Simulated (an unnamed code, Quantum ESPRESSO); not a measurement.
**AgCl (Chlorargyrite): what goes wrong in a phonon run**

Aim: a sound run on AgCl (Chlorargyrite), then inputs with one fault each.

Calculated with Quantum ESPRESSO 7.5; DFT PBE, scalar-relativistic, plane waves, PseudoDojo norm-conserving pseudopotentials.

The database entry behind the starting cell differs from later determinations by our own check (an axis about 1.4 % short against later determinations), so it need not match the best structure at ambient conditions.

## Step 1: Set-up

It takes space group Fm-3m (No. 225, cubic). Conventional cell: a = 5.600 Å, b = 5.600 Å, c = 5.600 Å, α = 90.00°, β = 90.00°, γ = 90.00°. Nearest to Ag lie 6 Cl at 2.80 Å. Cl has 6 Ag at 2.80 Å nearest. Farther neighbours and most contacts between anions are not listed.

## Step 2: Self-consistent run for the response

The response is built on this ground state, so it is converged far tighter than an energy would need. With a gap, occupations are fixed, which also allows the response to an electric field.

Input file scf.in:

```
&control
   calculation = 'scf'
   prefix = 'x'
   outdir = './tmp'
   pseudo_dir = './pseudo'
   tprnfor = .true.
   tstress = .true.
/
&system
   ibrav = 0
   nat = 2
   ntyp = 2
   ecutwfc = 82.0
   occupations = 'fixed'
   nbnd = 15
/
&electrons
   conv_thr = 1.0d-12
   mixing_beta = 0.7
   electron_maxstep = 100
/
ATOMIC_SPECIES
 Ag    107.8682  Ag.upf
 Cl     35.4500  Cl.upf
CELL_PARAMETERS angstrom
    -2.799953750    0.000000000    2.799953750
     0.000000000    2.799953750    2.799953750
    -2.799953750    2.799953750    0.000000000
ATOMIC_POSITIONS crystal
 Ag     0.000000000   0.000000000   0.000000000
 Cl     0.500000000   0.500000000   0.500000000
K_POINTS automatic
 8 8 8 0 0 0
```

Started as:

```console
$ OMP_NUM_THREADS=1 mpirun -n 4 pw.x -nk 4 -in scf.in > scf.out
```

The program printed:

```text
[banners, grids, parts of the stress and lines that vanish by symmetry left out]
Program PWSCF v.7.5
     Message from routine setup:
     using ibrav=0 with symmetry is DISCOURAGED, use correct ibrav instead
[...]
kinetic-energy cutoff     =      82.0000  Ry
     charge density cutoff     =     328.0000  Ry
     scf convergence threshold =      1.0E-12
[...]
Exchange-correlation= PBE
                           (   1   4   3   4   0   0   0)
[...]
48 Sym. Ops., with inversion, found
[...]
number of k points=    29
[...]
End of self-consistent calculation
[...]
highest occupied, lowest unoccupied level (ev):     7.6561    8.5779
!    total energy              =    -342.89774195 Ry
[...]
convergence has been achieved in  10 iterations
[...]
atom    1 type  1   force =     0.00000000    0.00000000    0.00000000
     atom    2 type  2   force =    -0.00000000   -0.00000000   -0.00000000
     Total force =     0.000000     Total SCF correction =     0.000000
[...]
total   stress  (Ry/bohr**3)                   (kbar)     P=        1.72
[...]
XML data file, charge density, pseudopotentials, collected wavefunctions

   JOB DONE.
```

The job ended after 11 s (4 MPI ranks of Arm Neoverse V1, shared host; 43 s of CPU time).

Numbers from this step:

```yaml
volume_per_atom: 21.95 Å³
pressure: 0.1720 GPa
gap_on_the_k_mesh: 0.9218 eV
```

The cell stands at 0.17 GPa, close enough for phonons.

## Step 3: Linear response at Γ

At q = 0 one unit cell holds all displacements; symmetry groups them into irreducible representations that are solved one by one. The response to a field gives ε∞ and the Born charges, which polar modes need.

Input file ph.in:

```
phonons
&inputph
   prefix = 'x'
   outdir = './tmp'
   fildyn = 'g.dyn'
   tr2_ph = 1.0d-18
   epsil = .true.
/
0.000000000 0.000000000 0.000000000
```

Started as:

```console
$ OMP_NUM_THREADS=1 mpirun -n 4 ph.x -nk 4 -in ph.in > ph.out
```

The program printed:

```text
[banners, grids, parts of the stress and lines that vanish by symmetry left out]
[banner, memory and clock lines left out]
Program PHONON v.7.5

     ./tmp/x.save/

     IMPORTANT: XC functional enforced from input :
     Exchange-correlation= PBE
                           (   1   4   3   4   0   0   0)
     Any further DFT definition will be discarded
     Please, verify this is what you really want

     G-vector sticks info

     Reading collected, re-writing distributed wavefunctions in ./tmp/

     Number and degeneracy of irreps per q-point
       N         xq(1)         xq(2)         xq(3)   N irreps
       1   0.000000000   0.000000000   0.000000000       2
        3   3

     Calculation of q =    0.0000000   0.0000000   0.0000000

     phonons

     bravais-lattice index     =            0
     lattice parameter (alat)  =       7.4828  a.u.
     unit-cell volume          =     296.2642 (a.u.)^3
     number of atoms/cell      =            2
     number of atomic types    =            2
     kinetic-energy cut-off    =      82.0000  Ry
     charge density cut-off    =     328.0000  Ry
     convergence threshold     =      1.0E-18
     beta                      =       0.7000
     number of iterations used =            4
     Exchange-correlation= PBE
                           (   1   4   3   4   0   0   0)

     celldm(1)=    7.48281  celldm(2)=    0.00000  celldm(3)=    0.00000
     celldm(4)=    0.00000  celldm(5)=    0.00000  celldm(6)=    0.00000

     crystal axes: (cart. coord. in units of alat)
               a(1) = ( -0.7071  0.0000  0.7071 )
               a(2) = (  0.0000  0.7071  0.7071 )
               a(3) = ( -0.7071  0.7071  0.0000 )

     reciprocal axes: (cart. coord. in units 2 pi/alat)
               b(1) = ( -0.7071 -0.7071  0.7071 )
               b(2) = (  0.7071  0.7071  0.7071 )
               b(3) = ( -0.7071  0.7071 -0.7071 )

     Atoms inside the unit cell:

     Cartesian axes

     site n.  atom      mass           positions (alat units)
        1  Ag    107.8682   tau(    1) = (    0.00000    0.00000    0.00000  )
        2  Cl     35.4500   tau(    2) = (   -0.70711    0.70711    0.70711  )

     Computing dynamical matrix for
                    q = (   0.0000000   0.0000000   0.0000000 )

     49 Sym.Ops. (with q -> -q+G )

     G cutoff =  465.2041  (  29627 G-vectors)     FFT grid: ( 45, 45, 45)
     number of k points=    29
                       cart. coord. in units 2pi/alat
        k(    1) = (   0.0000000   0.0000000   0.0000000), wk =   0.0039062
        k(    2) = (  -0.0883883   0.0883883  -0.0883883), wk =   0.0312500
        k(    3) = (  -0.1767767   0.1767767  -0.1767767), wk =   0.0312500
        [... further k-points left out ...]

     PseudoPot. # 1 for Ag read from file:
     ./pseudo/Ag.upf
     Pseudo is Norm-conserving + core correction, Zval = 19.0
     Using radial grid of 1538 points,  6 beta functions with:
                l(1) =   0
                l(2) =   0
                l(3) =   1
                l(4) =   1
                l(5) =   2
                l(6) =   2

     PseudoPot. # 2 for Cl read from file:
     ./pseudo/Cl.upf
     Pseudo is Norm-conserving + core correction, Zval =  7.0
     Using radial grid of 1028 points,  6 beta functions with:
                l(1) =   0
                l(2) =   0
                l(3) =   1
                l(4) =   1
                l(5) =   2
                l(6) =   2

     Mode symmetry, O_h (m-3m)  point group:

     Electric field:
     Dielectric constant
     Born effective charges as d Force / d E

     Atomic displacements:
     There are    2 irreducible representations

     Representation     1      3 modes -  To be done

     Representation     2      3 modes -  To be done

     Alpha used in Ewald sum =   2.8000

     Electric Fields Calculation

      thresh= 1.000E-02 alpha_mix =  0.700 |ddv_scf|^2 =  6.624E-08

      thresh= 2.574E-05 alpha_mix =  0.700 |ddv_scf|^2 =  8.914E-09

      thresh= 9.441E-06 alpha_mix =  0.700 |ddv_scf|^2 =  3.327E-10

      thresh= 1.824E-06 alpha_mix =  0.700 |ddv_scf|^2 =  3.545E-11

      thresh= 5.954E-07 alpha_mix =  0.700 |ddv_scf|^2 =  2.886E-13

      thresh= 5.372E-08 alpha_mix =  0.700 |ddv_scf|^2 =  8.223E-15

      thresh= 9.068E-09 alpha_mix =  0.700 |ddv_scf|^2 =  1.104E-16

      thresh= 1.051E-09 alpha_mix =  0.700 |ddv_scf|^2 =  6.031E-18

      thresh= 2.456E-10 alpha_mix =  0.700 |ddv_scf|^2 =  5.310E-20

     End of electric fields calculation

          Dielectric constant in cartesian axis

          (       5.001804423      -0.000000000      -0.000000000 )
          (      -0.000000000       5.001804423       0.000000000 )
          (      -0.000000000       0.000000000       5.001804423 )

          Effective charges (d Force / dE) in cartesian axis without acoustic sum rule applied (asr)

           atom    1  Ag    Mean Z*:        1.45381
      Ex  (        1.45381       -0.00000       -0.00000 )
      Ey  (       -0.00000        1.45381        0.00000 )
      Ez  (       -0.00000        0.00000        1.45381 )
           atom    2  Cl    Mean Z*:       -1.45558
      Ex  (       -1.45558       -0.00000       -0.00000 )
      Ey  (       -0.00000       -1.45558        0.00000 )
      Ez  (       -0.00000        0.00000       -1.45558 )

          Effective charges Sum: Mean:       -0.00176
             -0.00176       -0.00000       -0.00000
             -0.00000       -0.00176        0.00000
             -0.00000        0.00000       -0.00176

          Effective charges (d Force / dE) in cartesian axis with asr applied:
           atom    1  Ag    Mean Z*:        1.45469
      E*x (        1.45469       -0.00000       -0.00000 )
      E*y (       -0.00000        1.45469        0.00000 )
      E*z (       -0.00000        0.00000        1.45469 )
           atom    2  Cl    Mean Z*:       -1.45469
      E*x (       -1.45469        0.00000        0.00000 )
      E*y (        0.00000       -1.45469       -0.00000 )
      E*z (        0.00000       -0.00000       -1.45469 )

     Representation #   1 modes #   1   2   3

     Self-consistent Calculation

      thresh= 1.000E-02 alpha_mix =  0.700 |ddv_scf|^2 =  2.328E-07

      thresh= 4.825E-05 alpha_mix =  0.700 |ddv_scf|^2 =  3.832E-08

      thresh= 1.958E-05 alpha_mix =  0.700 |ddv_scf|^2 =  3.269E-10

      thresh= 1.808E-06 alpha_mix =  0.700 |ddv_scf|^2 =  4.452E-12

      thresh= 2.110E-07 alpha_mix =  0.700 |ddv_scf|^2 =  1.560E-13

[...]
End of self-consistent calculation

     Convergence has been achieved

     Representation #   2 modes #   4   5   6

     Self-consistent Calculation

[...]
thresh= 8.627E-05 alpha_mix =  0.700 |ddv_scf|^2 =  3.661E-09

      thresh= 6.050E-06 alpha_mix =  0.700 |ddv_scf|^2 =  1.431E-10

      thresh= 1.196E-06 alpha_mix =  0.700 |ddv_scf|^2 =  2.604E-13

      thresh= 5.103E-08 alpha_mix =  0.700 |ddv_scf|^2 =  1.096E-14

      thresh= 1.047E-08 alpha_mix =  0.700 |ddv_scf|^2 =  7.735E-17

      thresh= 8.795E-10 alpha_mix =  0.700 |ddv_scf|^2 =  4.738E-18

      thresh= 2.177E-10 alpha_mix =  0.700 |ddv_scf|^2 =  2.512E-20

     End of self-consistent calculation

     Convergence has been achieved

     Number of q in the star =    1
     List of q in the star:
          1   0.000000000   0.000000000   0.000000000

          Dielectric constant in cartesian axis

          (       5.001804423      -0.000000000      -0.000000000 )
          (      -0.000000000       5.001804423       0.000000000 )
          (      -0.000000000       0.000000000       5.001804423 )

          Effective charges (d Force / dE) in cartesian axis without acoustic sum rule applied (asr)

           atom    1  Ag    Mean Z*:        1.45381
      Ex  (        1.45381       -0.00000       -0.00000 )
      Ey  (       -0.00000        1.45381        0.00000 )
      Ez  (       -0.00000        0.00000        1.45381 )
           atom    2  Cl    Mean Z*:       -1.45558
      Ex  (       -1.45558       -0.00000       -0.00000 )
      Ey  (       -0.00000       -1.45558        0.00000 )
      Ez  (       -0.00000        0.00000       -1.45558 )

          Effective charges Sum: Mean:       -0.00176
             -0.00176       -0.00000       -0.00000
             -0.00000       -0.00176        0.00000
             -0.00000        0.00000       -0.00176

          Effective charges (d Force / dE) in cartesian axis with asr applied:
           atom    1  Ag    Mean Z*:        1.45469
      E*x (        1.45469       -0.00000       -0.00000 )
      E*y (       -0.00000        1.45469        0.00000 )
      E*z (       -0.00000        0.00000        1.45469 )
           atom    2  Cl    Mean Z*:       -1.45469
      E*x (       -1.45469        0.00000        0.00000 )
      E*y (        0.00000       -1.45469       -0.00000 )
      E*z (        0.00000       -0.00000       -1.45469 )

     Diagonalizing the dynamical matrix

     q = (    0.000000000   0.000000000   0.000000000 )

 **************************************************************************
     freq (    1) =       0.066238 [THz] =       2.209450 [cm-1]
     freq (    2) =       0.066238 [THz] =       2.209450 [cm-1]
     freq (    3) =       0.066238 [THz] =       2.209450 [cm-1]
     freq (    4) =       2.856420 [THz] =      95.279904 [cm-1]
     freq (    5) =       2.856420 [THz] =      95.279904 [cm-1]
     freq (    6) =       2.856420 [THz] =      95.279904 [cm-1]
 **************************************************************************

     Mode symmetry, O_h (m-3m)  point group:

     freq (   1-   3) =          2.2  [cm-1]   --> T_1u G_15  G_4- I
     freq (   4-   6) =         95.3  [cm-1]   --> T_1u G_15  G_4- I
```

Run time: 5.1 min. Hardware: 4 MPI ranks; 20 min of CPU time.

Read from the output:

```
miss of the charge sum rule                                       : 0.001770 e
largest acoustic frequency at the zone centre before the sum rule : 2.21 cm⁻¹
highest optical zone-centre mode (no LO-TO term)                  : 95.28 cm⁻¹
lowest optical zone-centre mode                                   : 95.28 cm⁻¹
mean high-frequency dielectric constant                           : 5.002
largest Born charge in size (third of the trace)                  : 1.456 e
```

Born charge (rows field, columns displacement), before the sum rule (e), principal values of the symmetric part by kind of site:

```tsv
atom	atoms with these values	low	middle	high	mean
Ag1	1	1.45	1.45	1.45	1.45
Cl2	1	-1.46	-1.46	-1.46	-1.46
```

In full for Cl2:

```
-1.46  0.00  0.00
 0.00 -1.46  0.00
 0.00  0.00 -1.46
```

High-frequency dielectric tensor:

```
5.00 0.00 0.00
0.00 5.00 0.00
0.00 0.00 5.00
```

The acoustic modes at Γ come out as far as 2.2 cm⁻¹ from zero, where they should vanish, a small numerical error; the Born charges miss their sum rule by 0.0018 e, which is good.

## Step 4: Ground state: a wide smearing on an insulator

A fault is put into the input on purpose.

Edit scf.in of step 2 so:

```diff
@@ -13,9 +13,10 @@
    ecutwfc = 82.0
-   occupations = 'fixed'
-   nbnd = 15
+   occupations = 'smearing'
+   smearing = 'gaussian'
+   degauss = 0.1
 /
 &electrons
-   conv_thr = 1.0d-12
+   conv_thr = 1.0d-10
    mixing_beta = 0.7
-   electron_maxstep = 100
+   electron_maxstep = 60
 /
```

Started as:

```console
$ OMP_NUM_THREADS=1 mpirun -n 4 pw.x -nk 4 -in scf.in > scf.out
```

The program printed:

```text
[banners, grids, parts of the stress and lines that vanish by symmetry left out]
[banner, memory and clock lines left out]
Program PWSCF v.7.5

[...]
kinetic-energy cutoff     =      82.0000  Ry
     charge density cutoff     =     328.0000  Ry
     scf convergence threshold =      1.0E-10
[...]
Exchange-correlation= PBE
                           (   1   4   3   4   0   0   0)
[...]
48 Sym. Ops., with inversion, found
[...]
number of k points=    29  Gaussian smearing, width (Ry)=  0.1000
[...]
End of self-consistent calculation
[...]
the Fermi energy is     9.0442 ev
!    total energy              =    -342.90133113 Ry
[...]
convergence has been achieved in   8 iterations
[...]
atom    1 type  1   force =     0.00000000    0.00000000    0.00000000
     atom    2 type  2   force =    -0.00000000   -0.00000000   -0.00000000
     Total force =     0.000000     Total SCF correction =     0.000000
[...]
total   stress  (Ry/bohr**3)                   (kbar)     P=        3.87
[...]
XML data file, charge density, pseudopotentials, collected wavefunctions
```

Elapsed: 10 s, on 4 MPI ranks.

The run ended normally, but on settings that are not sound.

The fault: a wide smearing on an insulator; the pressure is 0.387 GPa against 0.1720 GPa in the sound run.

A width near the gap moves electrons across it and turns the insulator into a poor metal; fixed occupations are right.

## Step 5: Summary of results

| Property | Result |
| --- | --- |
| A wide smearing on an insulator (pw.x) | ran to the end; the pressure is 0.387 GPa against 0.1720 GPa in the sound run |

It runs on without an error for a wide smearing on an insulator; there the results, not the exit status, have to be read.

[Host names and launcher messages were left out of these logs when they were recorded.]

[Logs are printed without paths, hosts, clocks, repeated set-up lines and the standing remarks that a program may print on its own settings, such as how far it seeks lower states.]

[Hosts, paths, dates, database ids (printed as entryN), source tags and the programs' standing remarks are cut or masked in the printed files.]
